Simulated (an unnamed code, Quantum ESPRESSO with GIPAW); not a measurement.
# From 13C NMR to local structure in MgCO3

A crystal of composition MgCO3 (one database entry, not always the ambient form) has the 13C spectrum and parameters below, calculated by GIPAW (PBEsol; shifts against TMS, scatter of the reference line 0.4 ppm; spans on the shift scale).

Simulated spectrum: 13C MAS at 8 kHz, 14.1 T (151.0 MHz), lines broadened by 0.8 ppm; rigid lattice, with dipolar and J couplings left out. Its lines over 1.5 % of the strongest:

```
δ (ppm)  area
  223.8  0.07
  170.8  1.00
  117.8  0.05
```

```
line  δ_iso (ppm)  relative area  span (ppm)  skew
   A        170.8              1        72.7  1.00
```

**Question.** What do these values say of the surroundings and site symmetry of C?

A: skew ±1 point to an axis of order three or more.  The structure behind these values (space group R-3c; other structures could give like values):

```
line  surroundings  neighbours  bonds (Å)  site symmetry
   A           CO3           3      1.291             32
```

Wall times in the study that this comes from, which may hold more runs than are used here (PBEsol, MgCO3, 10 atoms, k-mesh 4×4×4, cutoff 65 Ry), all on 4 MPI ranks of Arm Neoverse V1, shared host:

| program | run | wall time |
| --- | --- | --- |
| Quantum ESPRESSO's pw.x | SCF | 1.8 min |
| Quantum ESPRESSO's gipaw.x | NMR shieldings | 13 min |

Each time is that of one step. Some steps read the files of earlier runs, which need not all be listed here.

[Banner, clock, file and message-heading lines were taken out of the pw.x and gipaw.x logs.]

[Logs are printed without paths, hosts, clocks, repeated set-up lines and the standing remarks that a program may print on its own settings, such as how far it seeks lower states.]

[Hosts, paths, dates, database ids (printed as entryN), source tags and the programs' standing remarks are cut or masked in the printed files.]

[This study's Quantum ESPRESSO runs used a patched development version (8.0dev).]
